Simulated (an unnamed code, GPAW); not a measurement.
# CdBr2 (model structure): second-harmonic generation and kin

Aim: the second-order susceptibility of CdBr2 (model structure), which has no centre of inversion. The structure is a model built here, which may or may not match a known phase. The cell is first relaxed with the unnamed code.

Calculated with GPAW 26.7.0; DFT, RPBE, plane-wave PAW (GPAW data sets), scalar-relativistic, independent-particle second-harmonic generation.

**1. Starting point**

The cell holds 3 atoms: 1 Cd and 2 Br. Its edges and angles: a = 4.457 Å, b = 4.457 Å, c = 30.085 Å, α = 90.0°, β = 90.0°, γ = 90.0°. All Cl replaced by Br in a single layer of CdCl2. Vacuum lies along c. The height across the vacuum is the one that the program set for its solve, not the one typed.

**2. Relaxation**

Spectra hang on bond lengths, so the cell is first brought to its minimum.

This step: DFT, RPBE, plane-wave PAW, default files, scalar-relativistic, relaxation (unnamed code).

File input.yaml:

```yaml
crystal:
  lattice:
    - [4.4566655, 0.0, 0.0]
    - [0.0, 4.4566655, 0.0]
    - [0.0, 0.0, 18.87485745]
  atoms:
    - { symbol: Cd, position: [0.0, 0.0, 0.5] }
    - { symbol: Br, position: [0.5, 0.0, 0.4167539] }
    - { symbol: Br, position: [0.0, 0.5, 0.5832461] }
  periodic: [true, true, false]
kpoints:
  mp_grid: { grid: [5, 5, 1] }
scf:
  occupations: { method: fermi_dirac, width: 0.05 }
hamiltonian:
  xc: rpbe
output:
  forces: true
  stress: true
relax:
  f_tol: 0.02
  max_steps: 50
  cell: {}
```

Command:

```
dft run input.yaml --threads 1 --pin off --max-ram 4096MiB --backend cpu --events-out ev --progress --plain --runs-dir out
```

Numbers of over 12 decimals in the logs are rounded to 6 here.

Log:

```text
[...]
--- Relaxed structure (4 steps of the walk, 4 accepted, 1 SCFs on fresh bases) ---
  F+E_penalty+E_count = -13844.45327636 eV   max|allowed force component| = 6.573e-3 eV/Å   (the final SCF, on the basis selected at the relaxed cell)
  cell:  # Å, volume = 561.2804 Å³
    - [4.319313, 0, 0]
    - [0, 4.319313, 0.0]
    - [0, 0.0, 30.085033]
  atoms:
    - { symbol: Cd, position: [0, 0, 0.313692] }
    - { symbol: Br, position: [0.5, 0, 0.260577] }
    - { symbol: Br, position: [0, 0.5, 0.366807] }
[key lines of the parts left out:]
SCF converged after 7 iterations
Free energy (F): -13844.453276 eV
Fermi energy:    -5.650704 eV
P = ½ c Tr σ = 0.0092 N/m
```

It took 25 s on 1 thread of Arm Neoverse V2, shared host; peak memory 0.52 GiB.

With the open boundary the program solves in a cell lengthened to 30.1 Å along the normal; volumes below are of that cell.

The steps of the relaxation:

```tsv
step	energy less that of the first step (eV)	largest force component (eV/Å)	volume (Å³)
1	0.0000	0.1675	597.54
2	-0.0120	0.0506	590.69
3	-0.0159	0.0319	584.88
4	-0.0227	0.0067	561.28
5*	-0.0217	0.0066	561.28
```

Relaxation steps marked * repeat the geometry before them on a plane-wave basis chosen anew for their cell, so energy and pressure can jump there.

The run keeps the 8 symmetry operations that it works with, so distortions that break them were not tested.

```tsv
cell as run	before	after	change
a (Å)	4.457	4.319	-3.1 %
b (Å)	4.457	4.319	-3.1 %
```

The atoms that moved most (Å, along periodic axes as changes of fractional coordinates times the final cell, across vacuum about the mean position):

```tsv
atom	dx	dy	dz	length
Br3	0.000	0.000	0.027	0.027
Br2	0.000	0.000	-0.027	0.027
```

Final coordinates:

```
Cd Br
1.0
     4.31931    0.00000    0.00000
     0.00000    4.31931    0.00000
     0.00000    0.00000   30.08503
Cd Br
1 2
Direct
  0.00000 0.00000 0.31369
  0.50000 0.00000 0.26058
  0.00000 0.50000 0.36681
```

The relaxation ends with a largest force component of 0.0066 eV/Å.

**3. Ground state**

First the ground state: is it a metal or has it a gap?

This step: DFT, RPBE, plane-wave PAW (GPAW data sets), scalar-relativistic, ground state (GPAW 26.7.0).

The cell differs from the one that the last finished run ended in (c 30.085 → 18.875 Å).

File gs.py:

```python
from ase import Atoms
from ase.dft.bandgap import bandgap
from gpaw import GPAW, PW, FermiDirac

atoms = Atoms(['Cd', 'Br', 'Br'],
              cell=[[4.319313272200, 0.000000000000, 0.000000000000],
                    [0.000000000000, 4.319313272200, 0.000000000000],
                    [0.000000000000, 0.000000000000, 18.874857450000]],
              scaled_positions=[[0.000000000000, 1.000000000000, 0.500000000000],
                                [0.500000000000, 1.000000000000, 0.415338591800],
                                [0.000000000000, 0.500000000000, 0.584661408200]],
              pbc=[True, True, False])
atoms.calc = GPAW(mode=PW(500), xc='RPBE', kpts={'size': (5, 5, 1), 'gamma': True},
                  occupations=FermiDirac(0.05), maxiter=150, txt='gs.txt')
print('energy (eV)', atoms.get_potential_energy())
print('Fermi level (eV)', atoms.calc.get_fermi_level())
print('valence electrons', atoms.calc.get_number_of_electrons())
print('gap (eV)', bandgap(atoms.calc, output=None)[0])
print('direct gap (eV)', bandgap(atoms.calc, direct=True, output=None)[0])
atoms.calc.write('gs.gpw')
```

Command:

```
OMP_NUM_THREADS=1 python gs.py
```

Log:

```text
__  _  _
 | _ |_)|_||  |
 |__||  | ||/\| - 26.7.0

Versions:
  Python: 3.12.14
  ASE:    3.29.0
  Numpy:  2.5.5
  Scipy:  1.18.1
  Libxc:  7.0.0

Input parameters:
  mode=PW(ecut=500.0),
  kpts=MonkhorstPack(size=(5, 5, 1), gamma=True),
  maxiter=150,
  occupations=Occupations(name='fermi-dirac', width=0.05, fixmagmom=False),
  xc=XC(name='RPBE')

Diagonalizing LCAO Hamiltonian
Converting LCAO to pw mode
[...]
|         15 |         1.729 |     0.000 |
|         16 |         1.871 |     0.000 |

Gap: 3.036 eV
Transition (v -> c):
  (s=0, k=3, n=12, [0.40, 0.00, 0.00]) -> (s=0, k=0, n=13, [0.00, 0.00, 0.00])
Direct/indirect transitions are different
Direct gap: 3.049 eV
Transition at: (s=0, k=0, n=12, [0.00, 0.00, 0.00])
vacuum-level: 2.189  # V

--- standard output ---
energy (eV) -6.142851
Fermi level (eV) -3.339254
valence electrons 26.0
gap (eV) 3.036411
direct gap (eV) 3.049261
[key lines of the parts left out:]
Converged in 9 steps
Free energy:      -6.142851
dipole moment: (-31.258126, -31.258126, -0.000073)  # |e|*Ang
```

Numbers from this step:

| Quantity | Value |
| --- | --- |
| energy | -6.143 eV |
| Fermi energy | -3.339 eV |
| gap on the k-mesh | 3.036 eV |
| direct gap on the mesh | 3.049 eV |
| electrons | 26 |

There is a gap, 3.04 eV on this mesh (points off the mesh can give less).

**4. Momentum matrix elements**

Second-order sums need momentum matrix elements between all pairs of bands on a mesh that isn't folded by the point group.

This step: DFT, RPBE, plane-wave PAW (GPAW data sets), scalar-relativistic, bands at fixed density, momentum matrix elements (GPAW 26.7.0).

File nlo.py:

```python
from ase.dft.bandgap import bandgap
from gpaw import GPAW, FermiDirac
from gpaw.nlopt.matrixel import make_nlodata

calc = GPAW('gs.gpw').fixed_density(kpts={'size': (14, 14, 1), 'gamma': True}, nbands=32, convergence={'bands': 26},
                                    occupations=FermiDirac(0.001), symmetry={'point_group': False, 'time_reversal': True}, txt='nlo.txt')
print('gap (eV)', bandgap(calc, output=None)[0])
print('direct gap (eV)', bandgap(calc, direct=True, output=None)[0])
print('top band over the Fermi level (eV)', min(calc.get_eigenvalues(kpt=k)[25] for k in range(len(calc.get_ibz_k_points()))) - calc.get_fermi_level())
calc.write('nlo.gpw', mode='all')
make_nlodata('nlo.gpw', ni=1, nf=26).write('mml.npz')
```

Command:

```
OMP_NUM_THREADS=1 python nlo.py
```

Log:

```text
Diagonalizing LCAO Hamiltonian
Converting LCAO to pw mode
convergence criteria:
- Maximum integral of absolute [eigenst]ate change: 4e-08 eV^2 / valence electron
maximum number of iterations: 150

SCF iterations
|iter     |      energy | eigst |  dens |
|iter:   1||             | +2.13 |       |
|iter:   2||             | +1.27 |       |
|iter:   3||             | +0.47 |       |
[...]
|iter:   9||             | -6.14 |       |
|iter:  10||             | -6.97 |       |
|iter:  11||             | -7.62c|       |
SCF steps: 11
  __  _  _
 | _ |_)|_||  |
[...]
Versions:
  Python: 3.12.14
  ASE:    3.29.0
  Numpy:  2.5.5
  Scipy:  1.18.1
  Libxc:  7.0.0

Input parameters:
  mode=PW(ecut=500.0),
  convergence={'bands': 26},
  gpts=array([24, 24, 98]),
  kpts=MonkhorstPack(size=(14, 14, 1), gamma=True),
  maxiter=150,
  nbands=32,
  occupations=Occupations(name='fermi-dirac', width=0.001, fixmagmom=False),
  parallel={},
  symmetry=Symmetry(point_group=False),
  xc=XC(name='RPBE')

--- standard output ---
gap (eV) 3.036302
direct gap (eV) 3.049261
top band over the Fermi level (eV) 8.995265
Calculating momentum matrix elements for spin channel 0.
```

**5. Second-harmonic generation**

χ(2) couples two photons to one and vanishes in a crystal with a centre of inversion.

This step: DFT, RPBE, plane-wave PAW (GPAW data sets), scalar-relativistic, independent-particle second-harmonic generation (GPAW 26.7.0).

File shg.py:

```python
import numpy as np
from gpaw.mpi import world
from gpaw.nlopt.basic import NLOData
from gpaw.nlopt.shg import get_shg

nlodata = NLOData.load('mml.npz', comm=world)
w = np.linspace(0.05, 6, 121)
for pol in ['xxz', 'zxx']:
    x = get_shg(nlodata, freqs=w, eta=0.1, pol=pol, eshift=1.0, gauge='lg', out_name=f'shg_{pol}.npy')
    np.savetxt(f'shg_{pol}.txt', np.c_[w, x[1].real * 1e12, x[1].imag * 1e12], fmt='%.5g', header='eV, Re and Im chi(2) in pm/V')
```

Command:

```
OMP_NUM_THREADS=1 python shg.py
```

Log:

```text

--- standard output ---
Calculating SHG spectrum (in 1 cores).
Calculation in the lg gauge for element xxz.

Calculating SHG spectrum (in 1 cores).
Calculation in the lg gauge for element zxx.
```

This step gave:

* largest chi(2) component at low energy: 11.00 nm pm/V
* largest chi(2) at a resonance: 110.4 nm pm/V

|χ(2)(−2ω;ω,ω)| against pump photon energy; values in nm pm/V:

```tsv
pump photon energy (eV)	xxz	zxx
0.2	8.11	11.1
0.4	8.34	11.3
0.6	8.73	11.8
0.8	9.33	12.4
1.0	10.2	13.4
1.2	11.4	14.7
1.4	13.3	16.6
1.6	16.1	19.4
1.8	20.9	23.7
2.0	29.8	31.4
2.2	33.6	53.4
2.4	46.1	68.7
2.6	67.7	70.4
2.8	79.6	71.0
3.0	61.0	64.9
3.2	61.1	64.4
3.4	68.8	66.4
3.6	65.6	66.6
3.8	55.1	69.0
4.0	59.8	65.8
4.2	68.9	59.0
4.4	60.6	70.0
4.6	74.2	87.4
4.8	89.7	35.9
5.0	61.9	67.2
5.2	25.1	103
5.4	34.6	39.4
5.6	31.5	29.9
5.8	16.9	8.44
6.0	10.3	5.63
```

**6. Shift current**

Without inversion, absorption moves charge within the cell, which gives a direct current under uniform light.

This step: DFT, RPBE, plane-wave PAW (GPAW data sets), scalar-relativistic, independent-particle shift current (GPAW 26.7.0).

File shift.py:

```python
import numpy as np
from ase.units import Ha
from gpaw.mpi import world
from gpaw.nlopt.basic import NLOData
from gpaw.nlopt.shift import get_shift

nlodata = NLOData.load('mml.npz', comm=world)
w = np.linspace(0.0, 8, 121)
for pol in ['xxz', 'zxx']:
    x = get_shift(nlodata, freqs=w, eta=0.1, pol=pol, eshift=1.0 / Ha, Etol=0.01, out_name=f'shift_{pol}.npy')
    np.savetxt(f'shift_{pol}.txt', np.c_[w, x[1].real * 1e6], fmt='%.5g', header='eV, sigma in uA/V^2')
```

Command:

```
OMP_NUM_THREADS=1 python shift.py
```

Log:

```text

--- standard output ---
Calculating shift current (in 1 cores).
Calculation for element xxz.

Calculating shift current (in 1 cores).
Calculation for element zxx.
```

This step gave:

* largest shift conductivity in size: 9.890 nm uA/V²

Shift-current conductivity against photon energy; values in nm uA/V²:

```tsv
photon energy (eV)	xxz	zxx
0.2	-8.0e-4	2.2e-4
0.4	-0.00163	4.5e-4
0.6	-0.00250	6.9e-4
0.8	-0.00345	9.4e-4
1.0	-0.00450	0.00122
1.2	-0.00569	0.00152
1.4	-0.00708	0.00186
1.6	-0.00872	0.00224
1.8	-0.0107	0.00268
2.0	-0.0131	0.00318
2.2	-0.0162	0.00376
2.4	-0.0202	0.00443
2.6	-0.0255	0.00521
2.8	-0.0327	0.00609
3.0	-0.0429	0.00704
3.2	-0.0583	0.00794
3.4	-0.0832	0.00839
3.6	-0.128	0.00687
3.8	-0.228	-0.00435
4.0	-0.557	-0.0967
4.2	-2.23	0.0713
4.4	-2.59	-0.373
4.6	-3.07	-0.509
4.8	-3.04	-0.185
5.0	-1.93	0.760
5.2	-0.993	1.31
5.4	-1.65	3.28
5.6	-8.26	4.54
5.8	-2.16	2.44
6.0	0.614	1.65
6.2	0.986	1.68
6.4	-0.145	0.757
6.6	-0.606	0.650
6.8	-0.707	0.592
7.0	1.39	0.315
7.2	2.64	0.566
7.4	3.45	0.753
7.6	1.30	0.541
7.8	1.40	0.446
8.0	1.10	0.0718
```

**7. Broadening in the shift current, 0.2 eV**

The broadening is typed; it stands in for lifetimes and for the finite mesh, and it sets peak heights.

File shift.py:

```python
import numpy as np
from ase.units import Ha
from gpaw.mpi import world
from gpaw.nlopt.basic import NLOData
from gpaw.nlopt.shift import get_shift

nlodata = NLOData.load('mml.npz', comm=world)
w = np.linspace(0.0, 8, 121)
for pol in ['xxz', 'zxx']:
    x = get_shift(nlodata, freqs=w, eta=0.2, pol=pol, eshift=1.0 / Ha, Etol=0.01, out_name=f'shift_{pol}.npy')
    np.savetxt(f'shift_{pol}.txt', np.c_[w, x[1].real * 1e6], fmt='%.5g', header='eV, sigma in uA/V^2')
```

Command:

```
OMP_NUM_THREADS=1 python shift.py
```

Log:

```text

--- standard output ---
Calculating shift current (in 1 cores).
Calculation for element xxz.

Calculating shift current (in 1 cores).
Calculation for element zxx.
```

Numbers from this step:

| Quantity | Value |
| --- | --- |
| largest shift conductivity in size | 4.938 nm uA/V² |

The shift-current conductivity by photon energy; values in nm uA/V²:

```tsv
photon energy (eV)	xxz	zxx
0.0	0	0
0.5	-0.00411	0.00114
1.0	-0.00897	0.00243
1.5	-0.0157	0.00408
2.0	-0.0261	0.00634
2.5	-0.0449	0.00959
3.0	-0.0846	0.0141
3.5	-0.198	0.0169
4.0	-0.838	-0.0413
4.5	-2.61	-0.234
5.0	-1.99	0.760
5.5	-4.48	3.36
6.0	-0.216	1.75
6.5	-0.158	0.774
7.0	1.31	0.433
7.5	2.26	0.519
8.0	2.54	-0.0245
```

**8. What came out**

```yaml
largest_chi_2_component_at_low_energy_second_harmonic_generation_zxx_scissors_1_ev: 11.0 nm pm/V
largest_shift_conductivity_in_size_shift_current_scissors_1_ev: 9.89 nm uA/V²
largest_shift_conductivity_in_size_broadening_in_the_shift_current_0p2_ev_scissors_1_ev: 4.94 nm uA/V²
```

The largest component at low energy is 11.0 nm pm/V with a scissors shift of 1 eV; the highest resonance of the components run reaches 110 nm pm/V on the program's fine grid, a height that hangs on mesh and broadening. Heights and fine structure depend on the k-mesh and the broadening typed. These are independent-particle sums without local fields or excitons; the scissors shift is typed, and χ(2) falls as the gap grows. The scripts print values over the cell's volume; the tables give them times the cell height, 1.89 nm. Far below the gap xxz and zxx should agree (Kleinman symmetry); they don't here, so these values are doubtful.

[Machine, clock and banner lines and Python warnings are left out of the logs.]

[Logs are printed without paths, hosts, clocks, repeated set-up lines and the standing remarks that a program may print on its own settings, such as how far it seeks lower states.]

[Hosts, paths, dates, database ids (printed as entryN), source tags and the programs' standing remarks are cut or masked in the printed files.]
